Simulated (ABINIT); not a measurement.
# How the form of the self-energy moves the gap of AgBr (Fm-3m)

How much does the gap of AgBr (Fm-3m) depend on the approximation to the self-energy?

Main program and level: ABINIT 10.8.3; LDA and many-body steps on it, plane waves.

The database entry behind the starting cell differs from later determinations by our own check (about 0.6 % short of the room-temperature cell), so it need not match the best structure at ambient conditions.

## (1) The structure

It takes space group Fm-3m (No. 225, cubic). Conventional cell: a = 5.740 Å, b = 5.740 Å, c = 5.740 Å, α = 90.00°, β = 90.00°, γ = 90.00°. Nearest to Ag lie 6 Br at 2.87 Å. Nearest to Br lie 6 Ag at 2.87 Å. Farther neighbours and most contacts between anions are not listed.

The cell and positions come from the Crystallography Open Database and are kept as given unless a step says otherwise.

## (2) Empty states on the mesh, 4×4×4 mesh, 162 bands

This step: ABINIT 10.8.3; DFT, LDA, plane waves, norm-conserving pseudopotentials.

The sums over transitions need many empty states on a uniform mesh; this step solves for them.

Input file run.abi:

```
acell 3*1.0 Angstrom
rprim 
  -0.000000000000 2.870150000000 2.870150000000
  2.870150000000 0.000000000000 2.870150000000
  2.870150000000 2.870150000000 0.000000000000
ntypat 2
znucl 47 35
natom 2
typat 1 2
xred 
  0.000000000000 0.000000000000 0.000000000000
  0.500000000000 0.500000000000 0.500000000000
pp_dirpath "pseudos"
pseudos "Ag.upf, Br.upf"
ecut 39
ngkpt 4 4 4
nshiftk 1
shiftk 0 0 0
kptopt 1
chksymbreak 0
irdden 1
istwfk *1
nband 162
prtvol 0
optdriver 6
gwr_task "HDIAGO"
paral_kgb 0
occopt 1
indata_prefix "in"
outdata_prefix "out"
tmpdata_prefix "tmp"
```

On the command line:

```bash
OMP_NUM_THREADS=1 mpirun -n 4 abinit run.abi > log
```

The log of the run:

```text
.Version 10.8.3 of ABINIT. v10.8.2 released Aug 2026.

 Symmetries : space group Fm -3 m (#225); Bravais cF (face-center cubic)
[... echo of the input left out ...]
== DATASET  1 ==================================================================
-   mpi_nproc: 4, omp_nthreads: 1 (-1 if OMP is not activated)

--- !DatasetInfo
iteration_state: {dtset: 1, }
dimensions: {natom: 2, nkpt: 8, mband: 162, nsppol: 1, nspinor: 1, nspden: 1, mpw: 3727, }
cutoff_energies: {ecut:  39.0, pawecutdg:  -1.0, }
[...]
Indirect band gap semiconductor
 Fundamental gap:     0.374 (eV)
   VBM:     4.680 (eV) at k: [ 5.0000E-01,  0.0000E+00,  0.0000E+00]
   CBM:     5.054 (eV) at k: [ 0.0000E+00,  0.0000E+00,  0.0000E+00]
 Direct gap:         2.306 (eV) at k: [ 0.0000E+00,  0.0000E+00,  0.0000E+00]

== END DATASET(S) ==============================================================
================================================================================

 -outvars: echo values of variables after computation  --------
           etotal      0.0000000000E+00
            nband         162
             nkpt           8
          spgroup         225
 [... the other variables as echoed above ...]

 Calculation completed.
```

It took 78 s on 4 MPI ranks of Intel Xeon Platinum 8488C (Sapphire Rapids), shared host; peak memory 3.2 GiB; 5.2 min of CPU time.

This step gave:

- gap: 0.3744 eV
- k of the valence top: 0.5, 0, 0
- k of the conduction bottom: 0, 0, 0
- least direct gap: 2.306 eV
- k points computed: 8
- lowest point of the top converged band, above the valence top: 110.2391 eV

On this mesh the gap is 0.374 eV.

The density comes from a self-consistent run that is not shown.

## (3) Screening, 4×4×4 mesh, 70 bands, screening to 141.5 eV

The RPA dielectric matrix is built and inverted for each q.

This step: RPA screening on LDA, plane waves, norm-conserving pseudopotentials.

Edit run.abi of step 2 so:

```diff
@@ -20,10 +20,11 @@
 chksymbreak 0
-irdden 1
 istwfk *1
-nband 162
-prtvol 0
-optdriver 6
-gwr_task "HDIAGO"
-paral_kgb 0
 occopt 1
+irdwfk 1
+optdriver 3
+nband 70
+ecuteps 5.2
+inclvkb 2
+awtr 1
+symchi 1
 indata_prefix "in"
```

The log of the run:

```text
.Version 10.8.3 of ABINIT. v10.8.2 released Aug 2026.

 Symmetries : space group Fm -3 m (#225); Bravais cF (face-center cubic)
[... echo of the input left out ...]
== DATASET  1 ==================================================================
-   mpi_nproc: 4, omp_nthreads: 1 (-1 if OMP is not activated)

--- !DatasetInfo
iteration_state: {dtset: 1, }
dimensions: {natom: 2, nkpt: 8, mband: 70, nsppol: 1, nspinor: 1, nspden: 1, mpw: 3727, }
cutoff_energies: {ecut:  39.0, pawecutdg:  -1.0, }
electrons: {nelect:   2.60000000E+01, charge:   0.00000000E+00, occopt:   1.00000000E+00, tsmear:   1.00000000E-02, }

 SCREENING: Calculation of the susceptibility and dielectric matrices

 Based on a program developped by R.W. Godby, V. Olevano, G. Onida, and L. Reining.
 Incorporated in ABINIT by V. Olevano, G.-M. Rignanese, and M. Torrent.
.Using double precision arithmetic ; gwpc =  8

[... cell and pseudopotentials left out ...]
--------------------------------------------------------------------------------

 ==== K-mesh for the wavefunctions ====
 Number of points in the irreducible wedge :     8
[... list of points left out ...]
 Together with 48 symmetry operations and time-reversal symmetry
 yields    64 points in the full Brillouin Zone.

 ==== Q-mesh for the screening function ====
 Number of points in the irreducible wedge :     8
[... list of points left out ...]
 Together with 48 symmetry operations and time-reversal symmetry
 yields    64 points in the full Brillouin Zone.

 setmesh: FFT mesh size selected  =    30x   30x   30
          total number of points  =        27000

 vcoul_init : cutoff-mode = AUXILIARY_FUNCTION
 q-points for optical limit:   1
     1)      0.000010    0.000020    0.000030

- screening: taking advantage of time-reversal symmetry
- Maximum band index for partially occupied states nbvw = 13
- Remaining bands to be divided among processors   nbcw = 57
- Number of bands treated by each node ~14

 Number of electrons calculated from density =   26.0000; Expected =   26.0000
 average of density, n =  0.081477
 r_s =    1.4310
 omega_plasma =   27.5342 [eV]

 calculating chi0 at frequencies [eV] :
  1    0.000000E+00    0.000000E+00
  2    0.000000E+00    2.753418E+01

--------------------------------------------------------------------------------
  q-point number  1        q = ( 0.000000, 0.000000, 0.000000) [r.l.u.]
--------------------------------------------------------------------------------
[... chi0 elements left out ...]
 For q-point:  0.000010 0.000020 0.000030
  dielectric constant =   7.7498
  dielectric constant without local fields =   8.2988

  Average fulfillment of the sum rule on Im[epsilon] for q-point    1 :     53.60  [%]
[... wings left out ...]
  q-point number  2        q = ( 0.250000, 0.000000, 0.000000) [r.l.u.]
--------------------------------------------------------------------------------
[... chi0 elements left out ...]
  Average fulfillment of the sum rule on Im[epsilon] for q-point    2 :     69.53  [%]

 [... 6 further q-points ...]
```

The job ended after 29 s (4 MPI ranks; peak memory 0.8 GiB).

This step gave:

```
ε∞ with local fields, on this mesh, along the program's q direction : 7.750
the same without local fields                                       : 8.299
plasma frequency                                                    : 27.53 eV
plane waves in the screening matrix                                 : 169
```

Local fields lower ε∞ by 7 %. On a Γ-centred mesh this coarse the value itself is usually too large, while a short band sum pulls it down.

## (4) G0W0, Godby-Needs plasmon pole

The self-energy is evaluated for the states that the input lists, and the levels follow from it, in one-shot runs by the linearised quasiparticle equation.

This step: G0W0 on LDA, plane waves, norm-conserving pseudopotentials.

Edit run.abi of step 3 so:

```diff
@@ -23,8 +23,17 @@
 irdwfk 1
-optdriver 3
+optdriver 4
 nband 70
+gwcalctyp 0
+ecutsigx 39
+symsigma 1
+nkptgw 2
+kptgw 
+  0.5000000000 0.0000000000 0.0000000000
+  0.0000000000 0.0000000000 0.0000000000
+bdgw 
+  12 15
+  11 17
 ecuteps 5.2
-inclvkb 2
-awtr 1
-symchi 1
+irdscr 1
+ppmodel 1
 indata_prefix "in"
```

The log of the run:

```text
.Version 10.8.3 of ABINIT. v10.8.2 released Aug 2026.

 Symmetries : space group Fm -3 m (#225); Bravais cF (face-center cubic)
[... echo of the input left out ...]
== DATASET  1 ==================================================================
-   mpi_nproc: 4, omp_nthreads: 1 (-1 if OMP is not activated)

--- !DatasetInfo
iteration_state: {dtset: 1, }
dimensions: {natom: 2, nkpt: 8, mband: 70, nsppol: 1, nspinor: 1, nspden: 1, mpw: 3727, }
cutoff_energies: {ecut:  39.0, pawecutdg:  -1.0, }
electrons: {nelect:   2.60000000E+01, charge:   0.00000000E+00, occopt:   1.00000000E+00, tsmear:   1.00000000E-02, }

 SIGMA: Calculation of the GW corrections

 Based on a program developped by R.W. Godby, V. Olevano, G. Onida, and L. Reining.
 Incorporated in ABINIT by V. Olevano, G.-M. Rignanese, and M. Torrent.
.Using double precision arithmetic ; gwpc =  8

[... cell and pseudopotentials left out ...]
--------------------------------------------------------------------------------

 ==== K-mesh for the wavefunctions ====
 Number of points in the irreducible wedge :     8
[... list of points left out ...]
 Together with 48 symmetry operations and time-reversal symmetry
 yields    64 points in the full Brillouin Zone.

 ==== Q-mesh for screening function ====
 Number of points in the irreducible wedge :     8
[... list of points left out ...]
 Together with 48 symmetry operations and time-reversal symmetry
 yields    64 points in the full Brillouin Zone.

 vcoul_init : cutoff-mode = AUXILIARY_FUNCTION
 q-points for optical limit:   1
     1)      0.000010    0.000020    0.000030
 setmesh: FFT mesh size selected  =    45x   45x   45
          total number of points  =        91125

 Number of electrons calculated from density =   26.0000; Expected =   26.0000
 average of density, n =  0.081477
 r_s =    1.4310
 omega_plasma =   27.5342 [eV]

 === KS Band Gaps ===
  >>>> For spin  1
   Minimum direct gap =   2.3059 [eV], located at k-point      :   0.0000  0.0000  0.0000
   Fundamental gap    =   0.3744 [eV], Top of valence bands at :   0.5000  0.0000  0.0000
                                       Bottom of conduction at :   0.0000  0.0000  0.0000
 SIGMA fundamental parameters:
 PLASMON POLE MODEL  1
 number of plane-waves for SigmaX                 3719
 number of plane-waves for SigmaC and W            169
 number of plane-waves for wavefunctions          3719
 number of bands                                    70
 number of independent spin polarizations            1
 number of spinorial components                      1
 number of k-points in IBZ                           8
 number of q-points in IBZ                           8
 number of symmetry operations                      48
 number of k-points in BZ                           64
 number of q-points in BZ                           64
 number of frequencies for dSigma/dE                 9
 frequency step for dSigma/dE [eV]                0.25
 number of omega for Sigma on real axis              0
 max omega for Sigma on real axis  [eV]           0.00
 zcut for avoiding poles [eV]                     0.10

 EPSILON^-1 parameters (SCR file):
 dimension of the eps^-1 matrix on file            169
 dimension of the eps^-1 matrix used               169
 number of plane-waves for wavefunctions          3719
 number of bands                                    70
 number of q-points in IBZ                           8
 number of frequencies                               2
 number of real frequencies                          1
 number of imag frequencies                          1

 matrix elements of self-energy operator (all in [eV])

 Perturbative Calculation

--- !SelfEnergy_ee
iteration_state: {dtset: 1, }
kpoint     : [   0.500,    0.000,    0.000, ]
spin       : 1
KS_gap     :    3.498
QP_gap     :    4.599
Delta_QP_KS:    1.102
data: !SigmaeeData |
     Band     E0 <VxcDFT>   SigX SigC(E0)      Z dSigC/dE  Sig(E)    E-E0       E
       12   4.680 -19.533 -23.873   3.680   0.796  -0.257 -20.059  -0.525   4.154
       13   4.680 -19.533 -23.873   3.680   0.796  -0.257 -20.059  -0.525   4.154
       14   8.177  -9.321  -4.844  -3.782   0.830  -0.205  -8.744   0.576   8.753
       15  11.049 -13.643  -7.409  -4.800   0.796  -0.256 -12.501   1.142  12.192

--- !SelfEnergy_ee
iteration_state: {dtset: 1, }
kpoint     : [   0.000,    0.000,    0.000, ]
spin       : 1
KS_gap     :    2.306
QP_gap     :    3.687
Delta_QP_KS:    1.381
data: !SigmaeeData |
     Band     E0 <VxcDFT>   SigX SigC(E0)      Z dSigC/dE  Sig(E)    E-E0       E
       11   2.748 -13.138 -16.629   2.696   0.794  -0.259 -13.770  -0.632   2.116
       12   2.748 -13.138 -16.629   2.696   0.794  -0.259 -13.770  -0.632   2.116
       13   2.748 -13.138 -16.629   2.696   0.794  -0.259 -13.770  -0.632   2.116
       14   5.054 -11.110  -6.661  -3.540   0.824  -0.214 -10.361   0.748   5.802
       15  14.535 -11.722  -6.604  -4.204   0.814  -0.229 -10.978   0.744  15.279
       16  14.535 -11.722  -6.604  -4.204   0.814  -0.229 -10.978   0.744  15.279
       17  14.535 -11.722  -6.604  -4.204   0.814  -0.229 -10.978   0.744  15.279

== END DATASET(S) ==============================================================
================================================================================

 -outvars: echo values of variables after computation  --------
           etotal      0.0000000000E+00
            nband          70
             nkpt           8
          spgroup         225
 [... the other variables as echoed above ...]

 Calculation completed.
```

The job ended after 8 s (4 MPI ranks; peak memory 0.78 GiB).

Numbers from this step:

```
G0W0 gap on the points computed              : 1.648 eV
starting gap on the mesh                     : 0.3744 eV
k of the valence top                         : 0.5, 0, 0
k of the conduction bottom                   : 0, 0, 0
Z at the valence top                         : 0.796
Z at the conduction bottom                   : 0.824
least direct G0W0 gap on the computed points : 3.686 eV
```

The gap on the mesh goes from 0.37 eV to 1.65 eV, a correction of +1.27 eV.

## (5) G0W0, von der Linden-Horsch plasmon pole

Edit run.abi of step 4 so:

```diff
@@ -37,3 +37,3 @@
 irdscr 1
-ppmodel 1
+ppmodel 3
 indata_prefix "in"
```

The log of the run:

```text
.Version 10.8.3 of ABINIT. v10.8.2 released Aug 2026.

 Symmetries : space group Fm -3 m (#225); Bravais cF (face-center cubic)
[... echo of the input left out ...]
== DATASET  1 ==================================================================
-   mpi_nproc: 4, omp_nthreads: 1 (-1 if OMP is not activated)

--- !DatasetInfo
iteration_state: {dtset: 1, }
dimensions: {natom: 2, nkpt: 8, mband: 70, nsppol: 1, nspinor: 1, nspden: 1, mpw: 3727, }
cutoff_energies: {ecut:  39.0, pawecutdg:  -1.0, }
electrons: {nelect:   2.60000000E+01, charge:   0.00000000E+00, occopt:   1.00000000E+00, tsmear:   1.00000000E-02, }

 SIGMA: Calculation of the GW corrections

 Based on a program developped by R.W. Godby, V. Olevano, G. Onida, and L. Reining.
 Incorporated in ABINIT by V. Olevano, G.-M. Rignanese, and M. Torrent.
.Using double precision arithmetic ; gwpc =  8

[... cell and pseudopotentials left out ...]
--------------------------------------------------------------------------------

 ==== K-mesh for the wavefunctions ====
 Number of points in the irreducible wedge :     8
[... list of points left out ...]
 Together with 48 symmetry operations and time-reversal symmetry
 yields    64 points in the full Brillouin Zone.

 ==== Q-mesh for screening function ====
 Number of points in the irreducible wedge :     8
[... list of points left out ...]
 Together with 48 symmetry operations and time-reversal symmetry
 yields    64 points in the full Brillouin Zone.

 vcoul_init : cutoff-mode = AUXILIARY_FUNCTION
 q-points for optical limit:   1
     1)      0.000010    0.000020    0.000030
 setmesh: FFT mesh size selected  =    45x   45x   45
          total number of points  =        91125

 Number of electrons calculated from density =   26.0000; Expected =   26.0000
[...]
number of omega for Sigma on real axis              0
 max omega for Sigma on real axis  [eV]           0.00
 zcut for avoiding poles [eV]                     0.10

 EPSILON^-1 parameters (SCR file):
 dimension of the eps^-1 matrix on file            169
 dimension of the eps^-1 matrix used               169
 number of plane-waves for wavefunctions          3719
 number of bands                                    70
 number of q-points in IBZ                           8
 number of frequencies                               2
 number of real frequencies                          1
 number of imag frequencies                          1

 matrix elements of self-energy operator (all in [eV])

 Perturbative Calculation

--- !SelfEnergy_ee
iteration_state: {dtset: 1, }
kpoint     : [   0.500,    0.000,    0.000, ]
spin       : 1
KS_gap     :    3.498
QP_gap     :    4.435
Delta_QP_KS:    0.938
data: !SigmaeeData |
     Band     E0 <VxcDFT>   SigX SigC(E0)      Z dSigC/dE  Sig(E)    E-E0       E
       12   4.680 -19.533 -23.873   3.521   0.858  -0.165 -20.236  -0.703   3.977
       13   4.680 -19.533 -23.873   3.521   0.858  -0.165 -20.236  -0.703   3.977
       14   8.177  -9.321  -4.844  -4.210   0.884  -0.132  -9.086   0.235   8.412
[...]
--- !SelfEnergy_ee
iteration_state: {dtset: 1, }
kpoint     : [   0.000,    0.000,    0.000, ]
spin       : 1
KS_gap     :    2.306
QP_gap     :    3.732
Delta_QP_KS:    1.426
data: !SigmaeeData |
     Band     E0 <VxcDFT>   SigX SigC(E0)      Z dSigC/dE  Sig(E)    E-E0       E
[...]
16  14.535 -11.722  -6.604  -4.431   0.878  -0.139 -11.119   0.603  15.138
       17  14.535 -11.722  -6.604  -4.431   0.878  -0.139 -11.119   0.603  15.138

== END DATASET(S) ==============================================================
================================================================================

 -outvars: echo values of variables after computation  --------
           etotal      0.0000000000E+00
            nband          70
             nkpt           8
          spgroup         225
 [... the other variables as echoed above ...]

 Calculation completed.
```

Run time: 4.2 s. Hardware: 4 MPI ranks; peak memory 0.77 GiB.

Numbers from this step:

```
G0W0 gap on the points computed              : 1.456 eV
starting gap on the mesh                     : 0.3744 eV
k of the valence top                         : 0.5, 0, 0
k of the conduction bottom                   : 0, 0, 0
Z at the valence top                         : 0.858
Z at the conduction bottom                   : 0.878
least direct G0W0 gap on the computed points : 3.732 eV
```

Against G0W0 in ABINIT (4×4×4 mesh, 70 bands, screening to 141.5 eV, Godby-Needs plasmon pole), the gap moves by −0.192 eV.

## (6) G0W0, Hybertsen-Louie plasmon pole

Edit run.abi of step 5 so:

```diff
@@ -37,3 +37,3 @@
 irdscr 1
-ppmodel 3
+ppmodel 2
 indata_prefix "in"
```

The log of the run:

```text
.Version 10.8.3 of ABINIT. v10.8.2 released Aug 2026.

 Symmetries : space group Fm -3 m (#225); Bravais cF (face-center cubic)
[... echo of the input left out ...]
== DATASET  1 ==================================================================
-   mpi_nproc: 4, omp_nthreads: 1 (-1 if OMP is not activated)

--- !DatasetInfo
iteration_state: {dtset: 1, }
dimensions: {natom: 2, nkpt: 8, mband: 70, nsppol: 1, nspinor: 1, nspden: 1, mpw: 3727, }
cutoff_energies: {ecut:  39.0, pawecutdg:  -1.0, }
[...]
Band     E0 <VxcDFT>   SigX SigC(E0)      Z dSigC/dE  Sig(E)    E-E0       E
[...]
16  14.535 -11.722  -6.604  -4.342   0.864  -0.157 -11.051   0.671  15.206
       17  14.535 -11.722  -6.604  -4.342   0.864  -0.157 -11.051   0.671  15.206

== END DATASET(S) ==============================================================
================================================================================

 -outvars: echo values of variables after computation  --------
           etotal      0.0000000000E+00
            nband          70
             nkpt           8
          spgroup         225
 [... the other variables as echoed above ...]

 Calculation completed.
```

The job ended after 5.6 s (4 MPI ranks; peak memory 0.77 GiB; 21 s of CPU time).

Numbers from this step:

| Item | Value |
| --- | --- |
| G0W0 gap on the points computed | 1.508 eV |
| starting gap on the mesh | 0.3744 eV |
| k of the valence top | 0.5, 0, 0 |
| k of the conduction bottom | 0, 0, 0 |
| least direct G0W0 gap on the computed points | 3.767 eV |

Against G0W0 in ABINIT (4×4×4 mesh, 70 bands, screening to 141.5 eV, Godby-Needs plasmon pole), the gap moves by −0.140 eV.

(Continued in part 2 of 2.)

[Paths, hosts, dates, memory and timing lines, banners, echoed tables and standing remarks are left out of the program output.]

[Logs are printed without paths, hosts, clocks, repeated set-up lines and the standing remarks that a program may print on its own settings, such as how far it seeks lower states.]

[Runs of the session that timed out or met a known fault of the program may be left out.]

[Hosts, paths, dates, database ids (printed as entryN), source tags and the programs' standing remarks are cut or masked in the printed files.]

[G0W0 gaps are taken among the corrected bands and points alone; a level outside them can change the order at an edge.]

[Where the unnamed code stands beside ABINIT at settings called matched, ABINIT's density can come from a denser mesh and the files from another edition; pairs whose starting gaps differed by over 0.03 eV were left out, so agreement reads better than it is.]
